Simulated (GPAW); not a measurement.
**CaO (Lime): converging an optical spectrum**

Which mesh, basis and number of bands does the spectrum of CaO (Lime) need?

Calculated with GPAW 26.7.0; DFT, PBE, plane-wave PAW (GPAW data sets), scalar-relativistic, RPA, optical limit.

This is a report of a sequence of runs, with most program output left out.

**1. Set-up**

It takes space group Fm-3m (No. 225, cubic). Conventional cell: a = 4.813 Å, b = 4.813 Å, c = 4.813 Å, α = 90.00°, β = 90.00°, γ = 90.00°. Ca has 6 O at 2.41 Å nearest. O has 6 Ca at 2.41 Å nearest. Farther neighbours and most contacts between anions are not listed.

**2. Ground state**

First the ground state: is it a metal or has it a gap?

Contents of gs.py:

```python
from ase import Atoms
from ase.dft.bandgap import bandgap
from gpaw import GPAW, PW, FermiDirac

atoms = Atoms(['Ca', 'O'],
              cell=[[0.000000000000, 2.406500000000, 2.406500000000],
                    [2.406500000000, 0.000000000000, 2.406500000000],
                    [2.406500000000, 2.406500000000, 0.000000000000]],
              scaled_positions=[[0.000000000000, 0.000000000000, 0.000000000000],
                                [0.500000000000, 0.500000000000, 0.500000000000]],
              pbc=[True, True, True])
atoms.calc = GPAW(mode=PW(500), xc='PBE', kpts={'size': (8, 8, 8), 'gamma': True},
                  occupations=FermiDirac(0.05), maxiter=150, txt='gs.txt')
print('energy (eV)', atoms.get_potential_energy())
print('Fermi level (eV)', atoms.calc.get_fermi_level())
print('valence electrons', atoms.calc.get_number_of_electrons())
print('gap (eV)', bandgap(atoms.calc, output=None)[0])
print('direct gap (eV)', bandgap(atoms.calc, direct=True, output=None)[0])
atoms.calc.write('gs.gpw')
```

Command:

```bash
OMP_NUM_THREADS=1 python gs.py
```

The job ended after 7.2 s (1 thread of Arm Neoverse V1, shared host; peak memory 0.12 GiB).

There is a gap, 3.69 eV on this mesh (points off the mesh can give less), so no carriers' term is needed.

**3. Bands for the response**

The response needs many more empty bands than the density does.

Contents of nscf.py:

```python
from ase.dft.bandgap import bandgap
from gpaw import GPAW, FermiDirac

calc = GPAW('gs.gpw').fixed_density(kpts={'size': (12, 12, 12), 'gamma': True}, nbands=39, convergence={'bands': 33},
                                    occupations=FermiDirac(0.001), txt='nscf.txt')
print('gap (eV)', bandgap(calc, output=None)[0])
print('direct gap (eV)', bandgap(calc, direct=True, output=None)[0])
print('top band over the Fermi level (eV)', min(calc.get_eigenvalues(kpt=k)[32] for k in range(len(calc.get_ibz_k_points()))) - calc.get_fermi_level())
calc.write('full.gpw', mode='all')
```

Command:

```bash
OMP_NUM_THREADS=1 python nscf.py
```

Run time: 53 s. Hardware: 1 thread; peak memory 0.17 GiB.

**4. Dielectric function, RPA**

Transitions between filled and empty bands, summed over the zone, give the optical response, so mesh, band count and broadening shape it.

The induced potential is part of this response.

Contents of df.py:

```python
from gpaw.response.df import DielectricFunction

df = DielectricFunction('full.gpw', frequencies={'type': 'nonlinear', 'domega0': 0.03, 'omega2': 8},
                        ecut=60,
                        eta=0.15,
                        nbands=33,
                        txt='df.txt')
for direction in ['x']:
    df.get_dielectric_function(xc='RPA', direction=direction, filename=f'df_{direction}.csv')
```

Command:

```bash
OMP_NUM_THREADS=1 python df.py
```

It took 8.3 s on 1 thread; peak memory 0.21 GiB.

Values under the direct gap are tails of Lorentzian lines. The Im ε, E ∥ x by photon energy; read off at these points:

| photon energy (eV) | Im ε, E ∥ x |
| --- | --- |
| 0.0 | 0 |
| 0.5 | 0.00645 |
| 1.0 | 0.0134 |
| 1.5 | 0.0216 |
| 2.0 | 0.0320 |
| 2.5 | 0.0468 |
| 3.0 | 0.0710 |
| 3.5 | 0.123 |
| 4.0 | 0.387 |
| 4.5 | 1.27 |
| 5.0 | 1.98 |
| 5.5 | 2.42 |
| 6.0 | 2.82 |
| 6.5 | 3.04 |
| 7.0 | 2.98 |
| 7.5 | 3.54 |
| 8.0 | 4.64 |
| 8.5 | 5.23 |
| 9.0 | 4.59 |
| 9.5 | 6.10 |
| 10.0 | 3.87 |
| 10.5 | 2.52 |
| 11.0 | 1.55 |
| 11.5 | 0.657 |
| 12.0 | 0.581 |
| 12.5 | 0.367 |
| 13.0 | 0.493 |
| 13.5 | 0.326 |
| 14.0 | 0.467 |
| 14.5 | 0.648 |

The Im ε, E ∥ x has its highest peak at 9.48 eV. 

**5. K-mesh of the sum at mesh points**

A plain sum over mesh points converges slowly, because sharp features of the joint density of states are sampled at few places.

df.py: that of step 4 with these lines changed.

```diff
@@ -5,3 +5,3 @@
                         eta=0.15,
-                        nbands=33,
+                        nbands=24,
                         txt='df.txt')
```

Each run of this series follows a band step on its own mesh, and only the first axis is run.

| k-mesh of the sum at mesh points | electronic dielectric constant ε∞, mean over x, y and z (by symmetry where fewer were run) | against the last (%) | curve against the last (%) | time | memory (GiB) |
| --- | --- | --- | --- | --- | --- |
| 5×5×5 | 3.64 | +0.85 | 22.2 | 7.6 s | 0.21 |
| 6×6×6 | 3.612 | +0.08 | 16.6 | 10 s | 0.21 |
| 9×9×9 | 3.603 | -0.17 | 7.5 | 18 s | 0.21 |
| 12×12×12 | 3.609 | +0.00 | 0.0 | 62 s | 0.21 |

The curve's departure is the area between Im ε of a run and of the last, over the area under the last, as far as both reach. Times are for 1 thread of Arm Neoverse V1, shared host, the bands' step included.

The Im ε has structure finer than the step of the table below, so its rows give means over 0.25 eV, whole bins alone (the curve runs from 0 to 15.0 eV). Peaks (eV: height): 5×5×5 4.245: 2.30, 5.367: 2.83, 6.387: 4.39, 8.208: 7.50, 9.284: 7.33; 9×9×9 5.367: 2.86, 6.494: 3.79, 8.516: 5.69, 9.549: 6.01; 12×12×12 9.483: 6.15.

The runs together. Im ε against photon energy; means over each step:

| photon energy (eV) | 5×5×5 | 9×9×9 | 12×12×12 |
| --- | --- | --- | --- |
| 0.25 | 0.00341 | 0.00320 | 0.00320 |
| 0.50 | 0.00689 | 0.00647 | 0.00645 |
| 0.75 | 0.0105 | 0.00986 | 0.00984 |
| 1.00 | 0.0144 | 0.0135 | 0.0134 |
| 1.25 | 0.0186 | 0.0174 | 0.0173 |
| 1.50 | 0.0234 | 0.0217 | 0.0216 |
| 1.75 | 0.0288 | 0.0265 | 0.0265 |
| 2.00 | 0.0352 | 0.0322 | 0.0321 |
| 2.25 | 0.0430 | 0.0389 | 0.0387 |
| 2.50 | 0.0528 | 0.0471 | 0.0469 |
| 2.75 | 0.0660 | 0.0576 | 0.0573 |
| 3.00 | 0.0847 | 0.0718 | 0.0712 |
| 3.25 | 0.114 | 0.0925 | 0.0913 |
| 3.50 | 0.169 | 0.127 | 0.124 |
| 3.75 | 0.301 | 0.205 | 0.192 |
| 4.00 | 0.836 | 0.465 | 0.397 |
| 4.25 | 1.97 | 0.680 | 0.795 |
| 4.50 | 1.24 | 1.25 | 1.27 |
| 4.75 | 1.23 | 1.64 | 1.49 |
| 5.00 | 0.924 | 1.58 | 1.94 |
| 5.25 | 2.08 | 2.46 | 2.09 |
| 5.50 | 2.08 | 2.50 | 2.35 |
| 5.75 | 2.31 | 2.09 | 2.54 |
| 6.00 | 3.06 | 2.85 | 2.83 |
| 6.25 | 3.61 | 2.87 | 2.84 |
| 6.50 | 4.30 | 3.59 | 3.02 |
| 6.75 | 2.93 | 2.73 | 3.06 |
| 7.00 | 1.76 | 2.61 | 2.99 |
| 7.25 | 2.47 | 3.39 | 3.26 |
| 7.50 | 2.93 | 4.00 | 3.53 |
| 7.75 | 4.41 | 3.64 | 3.75 |
| 8.00 | 4.98 | 4.20 | 4.60 |
| 8.25 | 6.86 | 5.05 | 5.05 |
| 8.50 | 4.06 | 5.59 | 5.17 |
| 8.75 | 3.13 | 4.75 | 4.80 |
| 9.00 | 4.99 | 4.48 | 4.66 |
| 9.25 | 6.76 | 5.57 | 5.47 |
| 9.50 | 5.46 | 5.97 | 6.00 |
| 9.75 | 4.80 | 5.23 | 5.09 |
| 10.00 | 4.82 | 3.87 | 3.89 |
| 10.25 | 2.93 | 2.90 | 3.01 |
| 10.50 | 2.55 | 2.55 | 2.51 |
| 10.75 | 2.19 | 2.05 | 2.04 |
| 11.00 | 1.37 | 1.63 | 1.54 |
| 11.25 | 0.935 | 1.07 | 1.03 |
| 11.50 | 0.690 | 0.724 | 0.678 |
| 11.75 | 0.381 | 0.568 | 0.604 |
| 12.00 | 0.290 | 0.415 | 0.575 |
| 12.25 | 0.402 | 0.435 | 0.476 |
| 12.50 | 0.594 | 0.554 | 0.378 |
| 12.75 | 0.613 | 0.552 | 0.432 |
| 13.00 | 0.342 | 0.419 | 0.483 |
| 13.25 | 0.430 | 0.327 | 0.419 |
| 13.50 | 0.477 | 0.336 | 0.334 |
| 13.75 | 0.478 | 0.387 | 0.367 |
| 14.00 | 0.528 | 0.465 | 0.464 |
| 14.25 | 0.564 | 0.519 | 0.532 |
| 14.50 | 0.640 | 0.745 | 0.667 |
| 14.75 | 1.12 | 1.05 | 1.04 |

Even the cheapest run, 5×5×5, lies within 1 % of the last. The curve still moves by 8 % between the last two runs.

**6. Number of bands**

Each empty band adds transitions at higher energy and a little to the static response.

df.py: that of step 5 with these lines changed.

```diff
@@ -5,3 +5,3 @@
                         eta=0.15,
-                        nbands=24,
+                        nbands=10,
                         txt='df.txt')
```

The other runs of the series differ from it in this setting alone.

| number of bands | electronic dielectric constant ε∞, mean over x, y and z (by symmetry where fewer were run) | against the last (%) | time | memory (GiB) |
| --- | --- | --- | --- | --- |
| 10 bands | 2.434 | -32.56 | 57 s | 0.21 |
| 12 bands | 2.961 | -17.95 | 57 s | 0.21 |
| 16 bands | 3.519 | -2.49 | 58 s | 0.21 |
| 23 bands | 3.601 | -0.22 | 60 s | 0.21 |
| 33 bands | 3.609 | +0.00 | 62 s | 0.21 |

Times are for 1 thread of Arm Neoverse V1, shared host, the bands' step included.

The runs together. Im ε against photon energy; read off at these points:

| photon energy (eV) | 10 bands | 16 bands | 33 bands |
| --- | --- | --- | --- |
| 0.00 | 0 | 0 | 0 |
| 0.25 | 0.00257 | 0.00325 | 0.00319 |
| 0.50 | 0.00519 | 0.00656 | 0.00645 |
| 0.75 | 0.00794 | 0.01000 | 0.00983 |
| 1.00 | 0.0109 | 0.0136 | 0.0134 |
| 1.25 | 0.0141 | 0.0176 | 0.0173 |
| 1.50 | 0.0177 | 0.0220 | 0.0216 |
| 1.75 | 0.0218 | 0.0269 | 0.0264 |
| 2.00 | 0.0267 | 0.0326 | 0.0320 |
| 2.25 | 0.0326 | 0.0393 | 0.0387 |
| 2.50 | 0.0400 | 0.0476 | 0.0468 |
| 2.75 | 0.0495 | 0.0581 | 0.0571 |
| 3.00 | 0.0626 | 0.0722 | 0.0710 |
| 3.25 | 0.0818 | 0.0924 | 0.0909 |
| 3.50 | 0.113 | 0.125 | 0.123 |
| 3.75 | 0.178 | 0.190 | 0.187 |
| 4.00 | 0.383 | 0.392 | 0.387 |
| 4.25 | 0.792 | 0.795 | 0.785 |
| 4.50 | 1.29 | 1.29 | 1.27 |
| 4.75 | 1.52 | 1.51 | 1.49 |
| 5.00 | 2.01 | 2.00 | 1.98 |

From 23 bands on, the result stays within 1 % of the last run, at 97 % of its time.

**7. Local-field cutoff**

This series holds local fields. The dielectric matrix grows with this cutoff, and its cost grows faster.

Contents of df.py:

```python
from gpaw.response.df import DielectricFunction

df = DielectricFunction('full.gpw', frequencies={'type': 'nonlinear', 'domega0': 0.03, 'omega2': 8},
                        ecut=10,
                        eta=0.15,
                        nbands=33,
                        txt='df.txt')
for direction in ['x']:
    df.get_dielectric_function(xc='RPA', direction=direction, filename=f'df_{direction}.csv')
```

The other runs of the series differ from it in this setting alone.

| local-field cutoff | electronic dielectric constant ε∞, mean over x, y and z (by symmetry where fewer were run) | against the last (%) | main peak (eV) | curve against the last (%) | time | memory (GiB) |
| --- | --- | --- | --- | --- | --- | --- |
| 10 eV | 3.853 | +9.63 | 9.45 | 13.8 | 61 s | 0.2 |
| 20 eV | 3.842 | +9.33 | 9.45 | 12.6 | 61 s | 0.2 |
| 40 eV | 3.62 | +3.00 | 9.45 | 7.6 | 61 s | 0.2 |
| 60 eV | 3.609 | +2.69 | 9.45 | 9.1 | 62 s | 0.21 |
| 100 eV | 3.534 | +0.57 | 9.53 | 2.6 | 62 s | 0.28 |
| 150 eV | 3.514 | +0.00 | 9.58 | 0.0 | 65 s | 0.5 |

Times are for 1 thread of Arm Neoverse V1, shared host, the bands' step included.

The runs together. The Im ε by photon energy; read off at these points:

| photon energy (eV) | 10 eV | 60 eV | 150 eV |
| --- | --- | --- | --- |
| 0.00 | 0 | 0 | 0 |
| 0.50 | 0.00704 | 0.00645 | 0.00617 |
| 1.00 | 0.0147 | 0.0134 | 0.0128 |
| 1.50 | 0.0236 | 0.0216 | 0.0207 |
| 2.00 | 0.0351 | 0.0320 | 0.0307 |
| 2.50 | 0.0516 | 0.0468 | 0.0450 |
| 3.00 | 0.0787 | 0.0710 | 0.0685 |
| 3.50 | 0.138 | 0.123 | 0.120 |
| 4.00 | 0.445 | 0.387 | 0.384 |
| 4.50 | 1.48 | 1.27 | 1.27 |
| 5.00 | 2.25 | 1.98 | 1.92 |
| 5.50 | 2.73 | 2.42 | 2.35 |
| 6.00 | 3.12 | 2.82 | 2.69 |
| 6.50 | 3.25 | 3.04 | 2.83 |
| 7.00 | 3.18 | 2.98 | 2.78 |
| 7.50 | 3.67 | 3.54 | 3.14 |
| 8.00 | 4.82 | 4.64 | 4.02 |
| 8.50 | 5.33 | 5.23 | 4.70 |
| 9.00 | 4.77 | 4.59 | 4.09 |
| 9.42 | 6.31 | 6.14 | 5.42 |
| 9.50 | 6.24 | 6.10 | 5.68 |
| 9.62 | 5.82 | 5.70 | 5.75 |
| 10.00 | 3.97 | 3.87 | 4.57 |
| 10.50 | 2.64 | 2.52 | 2.84 |
| 11.00 | 1.56 | 1.55 | 1.73 |
| 11.50 | 0.666 | 0.657 | 0.709 |
| 12.00 | 0.599 | 0.581 | 0.615 |
| 12.50 | 0.398 | 0.367 | 0.377 |
| 13.00 | 0.556 | 0.493 | 0.500 |
| 13.50 | 0.376 | 0.326 | 0.327 |
| 14.00 | 0.536 | 0.467 | 0.466 |
| 14.50 | 0.754 | 0.648 | 0.643 |

From 100 eV on, the result stays within 1 % of the last run, at 96 % of its time. The whole curve is within 5 % from 100 eV on. The first run holds no local fields at all, since the cutoff lies under the shortest reciprocal vector.

**8. Outcome**

```json
{"k-mesh of the sum at mesh points": "5×5×5 (3.640, 7.6 s)", "number of bands": "23 bands (3.601, 60 s)", "local-field cutoff": "100 eV (3.534, 62 s)"}
```

Settings that hold the static response within 1 %: number of bands: 23 bands; local-field cutoff: 100 eV; k-mesh of the sum at mesh points: 5×5×5. The static response is most sensitive to the number of bands, where the cheapest run is off by 32.6 %. For the whole curve within 5 %: local-field cutoff: 100 eV. Converging each setting alone doesn't prove that they hold together. Convergence concerns the numerics only. Excitons and phonon-assisted transitions are missing; PBE gaps are as a rule too small, which pulls the onset down and ε∞ up. The sum runs over mesh points, so small or evenly spaced maxima can still be ripples of the mesh. In this version of GPAW the matrix elements of the optical limit are incomplete, which can lower ε − 1 by up to a tenth where first-row anions or d states rule, and shift it by more in d metals.

[Machine, clock and banner lines and Python warnings are left out of the logs.]

[Logs are printed without paths, hosts, clocks, repeated set-up lines and the standing remarks that a program may print on its own settings, such as how far it seeks lower states.]

[Hosts, paths, dates, database ids (printed as entryN), source tags and the programs' standing remarks are cut or masked in the printed files.]
